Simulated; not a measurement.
## Magnetic state of Eu from several starts

A self-consistent run ends on one state, which hangs on the start. Several orders of Eu are therefore started and their energies compared.

Program: an electronic-structure code. Level of theory: LDA with U = 7.8 eV on Eu f; plane-wave spin-polarised DFT, collinear, default PAW files, self-consistent single point. Results are calculated unless marked as measured.

The database entry behind the starting cell differs from later determinations by our own check (about 0.5 % long), so it need not match the best structure at ambient conditions.

## Step 1: Set-up

The structure is cubic, space group Im-3m (No. 229). The conventional cell has a = 4.606 Å, b = 4.606 Å, c = 4.606 Å, α = 90.00°, β = 90.00°, γ = 90.00°. Nearest to Eu lie 8 Eu at 3.99 Å.

## Step 2: Run 1 (ferro +)

The first start has every moment pointing the same way.

Input file input.yaml:

```yaml
crystal:
  lattice:
    - [-2.303, 2.303, 2.303]
    - [2.303, -2.303, 2.303]
    - [2.303, 2.303, -2.303]
  atoms:
    - { symbol: Eu, position: [0.0, 0.0, 0.0], spin: 7.0 }
magnetization:
  spin_polarized: true
kpoints:
  mp_grid: { grid: [11, 11, 11] }
hamiltonian:
  xc: lda
  hubbard: { sites: [{ species: Eu, l: f, u_eff: 7.8 }] }
scf:
  occupations: { method: fermi_dirac, width: 0.1 }
checkpoint:
  write: ground.run
  compress: false
  write_wavefunctions: false
  write_every: 100000
```

Command:

```sh
$ dft run input.yaml --threads 4 --pin off --max-ram 8192MiB --backend cpu --events-out ev --progress --plain --runs-dir out
```

Numbers of over 12 decimals in the logs are rounded to 6 here.

What it wrote:

```text
Eu: projections on atomic orbitals take those of the free atom [Kr 4d10] 4f7 5s2 5p6 5d0 6s2, of charge +0.00 (hamiltonian.pseudopotentials.projection_atoms); the dataset's partial waves leave at most 1.0e-3 of an orbital's norm unspanned inside its sphere
Engine: dft, aarch64-unknown-linux-gnu
Pseudopotentials: kind: paw
Pseudopotential: Eu, paw, valence charge 17, recommended cutoff 420 eV (normal), Eu.paw
Functional definition: SPW92
  exchange = slater_x
  correlation = pw_c
Crystal: 1 atoms, lattice volume = 48.859 Å³
Basis set: ecut = 420 eV, 959 PW (Γ)
Bands: 18, of which v1, the nominal top of the filled ones, is band 9 counted from 1 (8 counted from 0)
Symmetry: 48 space group operations
Space group: Im-3m (ITA 229), of the structure as read, at distance tolerance 3.7e-5 Å
Magnetic group: BNS 229.140 (UNI 1642), of the structure as read, at distance tolerance 3.7e-5 Å
k-points: 56 of 1331
Non-local potential: Eu, projectors of the file, l = 0: 3, l = 1: 2, l = 2: 2, l = 3: 3
PAW form: soft (Blöchl's): semilocal exchange-correlation on the pseudo side does not see the compensation charge
PAW frozen core: Eu, regenerated for the run's functional, and the local potential with it (the file was generated under x = pbe(κ = 0.804, μ = 0.219515), c = pbe(β = 0.066725))
PAW one-centre angular grid: Eu, 590 points (default); XC on 64 Gauss nodes
Initial density: superposition of atomic densities (chi_scale 0.1, normalization cell)
Initial wavefunctions: pseudopotential atomic-orbital guess
Functional: x = slater, c = lda
SCF iter   1: F=—  HF=-8563.450531 eV  |F-HF|=—  |Δ(HF+E_count)|=         —  Δρ=6.93e-2 (↑6.93e-2 ↓3.23e-2)  dr2=2.33e0  dr2_m=6.34e-1  M=7.219 μB ∫|m|=7.219 μB  β_m=0.30  ethr=3.10e-3  ⟨swp⟩=5.0  Hψ=8864  notcnv=0  defer=9
preconditioner: auto → Kerker (q_TF=auto, 2.288 Å⁻¹)  [metal: Δε(μ)=0.012 eV  Ē_g=10.033 eV  σ=0.100 eV  W_gap=0.03  n_scr=12 (ndim 8)  ℏωp=15.9 eV  f_vac=0.000  D(μ)=1.32/eV (n_scr^D=12)]
spin=Collinear: Kerker preconditioning applied to the charge; magnetization (m = ρ↑ − ρ↓) channel mixes plain (no charge-response kernel on spin).
SCF iter   2: F=—  HF=-8564.075623 eV  |F-HF|=—  |Δ(HF+E_count)|=   6.25e-1  Δρ=4.04e-2 (↑4.04e-2 ↓2.14e-2)  dr2=8.14e-1  dr2_m=2.47e-1  M=7.243 μB ∫|m|=7.243 μB  β_m=0.45  ethr=3.10e-3  ⟨swp⟩=3.4  Hψ=5557  notcnv=0
SCF iter   3: F=—  HF=-8565.144209 eV  |F-HF|=—  |Δ(HF+E_count)|=    1.07e0  Δρ=1.43e-2 (↑1.43e-2 ↓7.78e-3)  dr2=1.46e-1  dr2_m=2.87e-2  M=7.294 μB ∫|m|=7.294 μB  β_m=0.66  ethr=3.10e-3  ⟨swp⟩=2.7  Hψ=4952  notcnv=0
SCF iter   4: F=—  HF=-8565.298890 eV  |F-HF|=—  |Δ(HF+E_count)|=   1.55e-1  Δρ=2.41e-3 (↑2.41e-3 ↓2.16e-3)  dr2=8.32e-3  dr2_m=7.98e-4  M=7.338 μB ∫|m|=7.338 μB  β_m=0.83  ethr=8.56e-4  ⟨swp⟩=3.2  Hψ=4919  notcnv=0
SCF iter   5: F=—  HF=-8565.306541 eV  |F-HF|=—  |Δ(HF+E_count)|=   7.65e-3  Δρ=9.03e-4 (↑9.03e-4 ↓6.79e-4)  dr2=1.19e-3  dr2_m=4.87e-5  M=7.343 μB ∫|m|=7.343 μB  β_m=0.92  ethr=4.90e-5  ⟨swp⟩=2.3  Hψ=3527  notcnv=0
SCF iter   6: F=—  HF=-8565.306498 eV  |F-HF|=—  |Δ(HF+E_count)|=   4.33e-5  Δρ=1.54e-4 (↑1.54e-4 ↓1.19e-4)  dr2=3.12e-5  dr2_m=2.94e-6  M=7.352 μB ∫|m|=7.352 μB  β_m=0.96  ethr=7.00e-6  ⟨swp⟩=2.0  Hψ=2858  notcnv=0
SCF iter   7: F=—  HF=-8565.306509 eV  |F-HF|=—  |Δ(HF+E_count)|=   1.19e-5  Δρ=4.41e-5 (↑4.41e-5 ↓3.65e-5)  dr2=2.68e-6  dr2_m=1.57e-7  M=7.354 μB ∫|m|=7.354 μB  β_m=0.98  ethr=1.83e-7  ⟨swp⟩=2.2  Hψ=2951  notcnv=0
Initial density: handed on by an earlier stage of this run
iter 1 solved again at ethr=1.64e-8 eV; its pass at ethr=5.88e-6 eV (dr2=2.79e-6 eV) is discarded
SCF iter   1: F=—  HF=-8565.306510 eV  |F-HF|=—  |Δ(HF+E_count)|=         —  Δρ=3.68e-5 (↑3.68e-5 ↓3.63e-5)  dr2=2.26e-6  dr2_m=1.10e-7  M=7.354 μB ∫|m|=7.354 μB  ethr=1.64e-8  ⟨swp⟩=2.2  Hψ=15147  notcnv=0
iteration 1: the SCF starts in the orbital order of the open f shells that the search before it chose, by its bands or by converging an SCF in each of two, with that order's moments; no other order was found more than 0.2 meV higher (one found slightly lower counts as degenerate)
preconditioner: auto → Kerker (q_TF=auto, 2.288 Å⁻¹)  [metal: Δε(μ)=0.011 eV  Ē_g=14.913 eV  σ=0.100 eV  W_gap=0.03  n_scr=12 (ndim 8)  ℏωp=20.6 eV  f_vac=0.000  D(μ)=1.27/eV (n_scr^D=12)]
spin=Collinear: Kerker preconditioning applied to the charge; magnetization (m = ρ↑ − ρ↓) channel mixes plain (no charge-response kernel on spin).
SCF iter   2: F=—  HF=-8565.306511 eV  |F-HF|=—  |Δ(HF+E_count)|=   1.02e-6  Δρ=6.96e-6 (↑6.96e-6 ↓6.54e-6)  dr2=1.97e-8  dr2_m=1.53e-8  M=7.355 μB ∫|m|=7.355 μB  β_m=0.30  ethr=5.88e-10  ⟨swp⟩=3.8  Hψ=8309  notcnv=0
SCF iter   3: F=-8565.306511 eV  HF=-8565.306511 eV  |F-HF|=2.16e-8  |Δ(HF+E_count)|=   1.75e-8  Δρ=5.48e-6 (↑5.48e-6 ↓5.37e-6)  dr2=2.03e-8  dr2_m=9.98e-9  M=7.355 μB ∫|m|=7.355 μB  ethr=1.16e-10  ⟨swp⟩=3.0  Hψ=4890  notcnv=0
SCF 1 converged in 3 iterations: F = -8565.306511 eV  dr2 = 2.03e-8
  greatest PAW one-centre occupation: 1.001 electrons in one spin orbital (limit 2), on the Eu atom at site 0 (counted from 0), in its partial waves of l = 0
SCF converged after 10 iterations (7 of them in the search for the orbital order of the open f shells)
Magnetization: 7.3547 μB (12.1773 up, 4.8227 down)
Absolute magnetization: 7.3547 μB (∫|ρ↑−ρ↓|, with the PAW one-centre terms)
Spin contamination: 0.0045 ħ² per cell (⟨S²⟩ above its minimum at these occupations)
Per-site moments (μB) at R_I (Å): [(7.147919, 1.645427)]
Free energy (F): -8565.306511 eV
Harris-Foulkes:  -8565.306511 eV  (|F-HF|=2.16e-8)
Internal energy: -8565.263772 eV  (E = F + TS)
E sigma→0 (E₀):  -8565.285141 eV
Entropy (-TS):   -0.042739 eV (-42.739 meV/atom)
Fermi energy:    7.363026 eV
--- Per-component energies (eV) ---
  E_band       = -96.197872
  E_kinetic    = 346.038578
  E_local      = -2312.740664  (includes V_loc(G=0)·N_el)
  E_nonlocal   = 490.759840
  E_hartree    = 920.095434
  E_xc         = -171.803978
  E_vxc        = -197.489365  (∫ρ·V_xc dr)
  E_hubbard    = 0.046354  (on-site DFT+U / exact-exchange correction)
  E_vhub       = -27.167817  (the Hubbard potential's part of the band-sum identity)
  E_paw        = -6194.779780  (= ΣΔE_a)
  E_vpaw       = -235.797082  (= ΣTr[D̂ρ^β])
  E_aug_tail   = -0.000000  (compensation charges beyond the density's cutoff)
  E_ewald      = -1644.014444
  E_core_change = 1.134888  (= ΣΔE_core)
  E_smearing   = -0.042739  (= −TS)
  E_closure    = -0.000000  (closes the sum)
  Σ components = -8565.306511   (vs F -8565.306511, Δ=0.00e0)
--- Band table (eV; the first three rows and the last of 112) ---
  k-point 0 ↑: bands = [... 5 lower, 3.5690, 3.5690, 3.5690, 3.7208, 3.7208, 3.7208, 3.7694, 9.1208, ... 5 higher]
  k-point 1 ↑: bands = [... 5 lower, 3.5731, 3.5770, 3.5788, 3.7135, 3.7169, 3.7184, 3.7599, 9.0027, ... 5 higher]
  k-point 2 ↑: bands = [... 5 lower, 3.5981, 3.6053, 3.6950, 3.7040, 3.7086, 3.7440, 3.9160, 8.7126, ... 5 higher]
  k-point 55 ↓: bands = [... 5 lower, 7.3519, 11.8994, 11.8994, 11.9919, 13.2405, 13.8663, 13.8663, 15.5062, ... 5 higher]
Occupation matrices written to <dir>
```

It took 5 s on 4 threads of Arm Neoverse V1, shared host; peak memory 0.42 GiB; 15 s of CPU time.

The column dr2 measures how far the density is from self-consistency, as an energy; F and HF (Harris–Foulkes) agree once it is small.

Site moment by atom:

```
atom  site moment (μB)
 Eu1              7.15
```

The run ends ferromagnetic, with moments up to 7.15 μB.

## Step 3: Order 2, typed as antiferro q=(1/2,1/2,1/2) +−

Wavevectors q are in fractions of the reciprocal vectors of the first cell as typed.

Opposed moments come next.

The cell is doubled to 2 atoms to hold this order.

input.yaml, the sections that differ from step 2:

```yaml
crystal:
  lattice:
    - [-4.606, 4.606, 4.606]
    - [0.0, 0.0, 4.606]
    - [0.0, 4.606, 0.0]
  atoms:
    - { symbol: Eu, position: [0.0, 0.0, 0.0], spin: 7.0 }
    - { symbol: Eu, position: [0.5, 0.0, 0.0], spin: -7.0 }
# magnetization, kpoints, hamiltonian, scf, checkpoint: as in step 2
```

What it wrote:

```text
[...]
band count auto-derived: 30 (N_el = 34.0; filled up to band 17; 29 by the electrons, moments and atoms)
[...]
Crystal: 2 atoms, lattice volume = 97.717 Å³
Basis set: ecut = 420 eV, 1935 PW (Γ)
Bands: 31, of which v1, the nominal top of the filled ones, is band 17 counted from 1 (16 counted from 0)
[... 1 set-up line as in the run before ...]
[...]
k-points: 56 of 1331
[...]
Starting magnetic order: antiferromagnet; a translation exchanges its spin sublattices: spin-degenerate at every k-point
[...]
SCF iter   1: F=—  HF=-17126.635319 eV  |F-HF|=—  |Δ(HF+E_count)|=         —  Δρ=5.50e-2 (↑5.50e-2 ↓5.50e-2)  dr2=4.81e0  dr2_m=1.32e0  M=0.000 μB ∫|m|=14.073 μB  β_m=0.30  ethr=3.10e-3  ⟨swp⟩=4.9  Hψ=13232  notcnv=0  defer=39
[...]
SCF iter   4: F=-17130.568940 eV  HF=-17130.568940 eV  |F-HF|=2.53e-8  |Δ(HF+E_count)|=   3.45e-8  Δρ=2.45e-6 (↑2.26e-6 ↓2.45e-6)  dr2=3.16e-8  dr2_m=5.06e-10  M=-0.000 μB ∫|m|=14.176 μB  ethr=2.94e-10  ⟨swp⟩=4.0  Hψ=7850  notcnv=0
SCF 1 converged in 4 iterations: F = -17130.568940 eV  dr2 = 3.16e-8
[...]
SCF converged after 11 iterations (7 of them in the search for the orbital order of the open f shells)
Magnetization: -0.0000 μB (17.0000 up, 17.0000 down)
Absolute magnetization: 14.1762 μB (∫|ρ↑−ρ↓|, with the PAW one-centre terms)
[...]
Per-site moments (μB) at R_I (Å): [(7.036318, 1.645427), (-7.036330, 1.645427)]
Free energy (F): -17130.568940 eV
[...]
Internal energy: -17130.503120 eV  (E = F + TS)
E sigma→0 (E₀):  -17130.536030 eV
Entropy (-TS):   -0.065820 eV (-32.910 meV/atom)
Fermi energy:    7.330449 eV
[...]
--- Band table (eV; the first three rows and the last of 112) ---
  k-point 0 ↑: bands = [... 13 lower, 3.6907, 3.6907, 3.6907, 6.9306, 6.9306, 9.5115, 9.5115, 9.5115, ... 10 higher]
  k-point 1 ↑: bands = [... 13 lower, 3.6899, 3.6936, 3.7368, 7.0123, 7.0212, 9.3861, 9.4321, 9.6600, ... 10 higher]
  k-point 2 ↑: bands = [... 13 lower, 3.6887, 3.7005, 4.2158, 7.1780, 7.2452, 9.0792, 9.0824, 9.8536, ... 10 higher]
  k-point 55 ↓: bands = [... 13 lower, 3.7187, 3.7187, 5.4265, 6.0689, 8.0935, 8.9157, 9.2587, 9.2587, ... 10 higher]
Occupation matrices written to <dir>
```

Elapsed: 16 s, on 4 threads; peak memory 0.69 GiB; 59 s of CPU time.

Site moment by atom:

```csv
atom,site moment (μB)
Eu1,7.04
Eu2,-7.04
```

The run ends antiferromagnetic, with moments up to 7.04 μB, 22.0 meV an atom above the first run in free energy.

## Step 4: Start 3: antiferro q=(0,0,1/2) +−

A self-consistent run from these starting moments shows which magnetic state they lead to.

The cell is doubled to 2 atoms to hold this order.

This run holds the same structure in another cell (a 7.978 → 3.989 Å, b 4.606 → 3.989 Å, c 4.606 → 7.978 Å, α 90.0 → 109.5°, β 54.7 → 109.5°, γ 54.7 → 109.5°).

input.yaml, the sections that differ from step 3:

```yaml
crystal:
  lattice:
    - [-2.303, 2.303, 2.303]
    - [2.303, -2.303, 2.303]
    - [4.606, 4.606, -4.606]
  atoms:
    - { symbol: Eu, position: [0.0, 0.0, 0.0], spin: 7.0 }
    - { symbol: Eu, position: [0.0, 0.0, 0.5], spin: -7.0 }
# magnetization, kpoints, hamiltonian, scf, checkpoint: as in step 3
```

What it wrote:

```text
[...]
Crystal: 2 atoms, lattice volume = 97.717 Å³
Basis set: ecut = 420 eV, 1921 PW (Γ)
Bands: 31, of which v1, the nominal top of the filled ones, is band 17 counted from 1 (16 counted from 0)
Symmetry: 8 space group operations
[...]
k-points: 216 of 1331
[...]
k-point 0 ↑: bands = [... 13 lower, 3.6976, 3.7171, 3.7511, 6.1837, 8.2047, 8.2884, 9.5143, 9.5418, ... 10 higher]
  k-point 1 ↑: bands = [... 13 lower, 3.6973, 3.7172, 3.7510, 6.1255, 8.2201, 8.2699, 9.5316, 9.5547, ... 10 higher]
  k-point 2 ↑: bands = [... 13 lower, 3.7176, 3.7253, 3.7510, 5.9506, 8.2508, 8.2642, 9.4910, 9.5979, ... 10 higher]
  k-point 215 ↓: bands = [... 13 lower, 3.7275, 3.7297, 6.7974, 7.1839, 7.4991, 7.6574, 9.1452, 9.2907, ... 10 higher]
Occupation matrices written to <dir>
[key lines of the parts left out:]
SCF converged after 11 iterations (7 of them in the search for the orbital order of the open f shells)
Magnetization: -0.0000 μB (17.0000 up, 17.0000 down)
Free energy (F): -17130.594040 eV
Fermi energy:    7.329985 eV
```

Run time: 53 s. Hardware: 4 threads; peak memory 1.3 GiB; 3.4 min of CPU time.

Site moment by atom:

```
atom  site moment (μB)
 Eu1              7.09
 Eu2             -7.09
```

The run ends antiferromagnetic, with moments up to 7.09 μB, 9.49 meV an atom above the first run in free energy.

## Step 5: Ranking

Lowest of the starts tried; no proof of the ground state. Ranking, by row:

```csv
typed order,final state,order kept,energy over the lowest (meV an atom),energy (meV a magnetic atom),largest moment (μB),net moment (μB a cell),atoms
ferro +,ferromagnetic,yes,0,0,7.148,7.355,1
"antiferro q=(0,0,1/2) +-",antiferromagnetic,yes,9.491,9.491,7.091,0,2
"antiferro q=(1/2,1/2,1/2) +-",antiferromagnetic,yes,22.04,22.04,7.036,0,2
```

## Step 6: Do the couplings give these energies?

Couplings from a run on the lowest state (constrained moments), the nearest shells, then any above a tenth of the largest J:

```csv
pair,distance (Å),mean J (meV),range within the shell (meV)
Eu–Eu,3.99,2.54,0
Eu–Eu,4.61,1.16,0
Eu–Eu,6.51,-0.554,0
Eu–Eu,7.64,-0.219,0
Eu–Eu,7.98,-0.460,0
Eu–Eu,9.21,-0.00302,0
Eu–Eu,10.04,-0.142,0
Eu–Eu,10.30,-0.0453,0
```

With E = −Σ J e·e over ordered pairs, summed pair by pair out to 11.28 Å, the orders cost (meV a magnetic atom):

```csv
typed order,self-consistent,from the couplings
ferro +,0.0,0.0
"antiferro q=(0,0,1/2) +-",9.5,10.0
"antiferro q=(1/2,1/2,1/2) +-",22.0,23.4
```

## Step 7: Results

```
lowest state found                : ferromagnetic (typed ferro +)
largest site moment in that state : 7.15 μB
net moment a cell in that state   : 7.35 μB
next state                        : antiferromagnetic, 9.49 meV a magnetic atom higher
```

Of the runs that finished, the ferromagnetic state from the start «ferro +» lies lowest, with moments up to 7.15 μB, 9.5 meV a magnetic atom below the next, an antiferromagnetic state. The moments on Eu change by no more than 2 % between the orders, so they keep their size. A coupling run on the lowest state with moments reads a negative rotation (-12 meV a cell at q = (0.14, 0.14, -0.14) of its cell, a point of a coarse mesh), so another order, collinear or not, may lie lower; for orders in the ranking the self-consistent energies outweigh this reading. The couplings rank the orders as the self-consistent runs do; the largest miss is 1.35 meV, on an order at 22.0 meV. These are free energies at a smearing of 0.1 eV; extrapolated to zero width the step to the next state is 5.09 meV a magnetic atom.

To bear in mind: The k meshes of the cells are not all equivalent, which blurs small differences. Only free energies at a smearing of 0.1 eV are compared; with states at the Fermi level the differences shift at zero width. Only 3 distinct collinear end states were compared; further patterns, canted and longer-period orders are not in the ranking. The cell is a database entry; whether it is the phase that this substance takes at low temperature was not checked, so the results belong to this structure alone. The 4f shell is half filled, so it carries no orbital moment to first order.

[Logs and program files are shortened in this print: banners, set-up blocks, solver, clock and traceback lines can be left out without a mark of their own.]

[Logs are printed without paths, hosts, clocks, repeated set-up lines and the standing remarks that a program may print on its own settings, such as how far it seeks lower states.]

[Hosts, paths, dates, database ids (printed as entryN), source tags and the programs' standing remarks are cut or masked in the printed files.]

[Where a cell is said to come from a database of computed structures, the database is the Materials Project.]
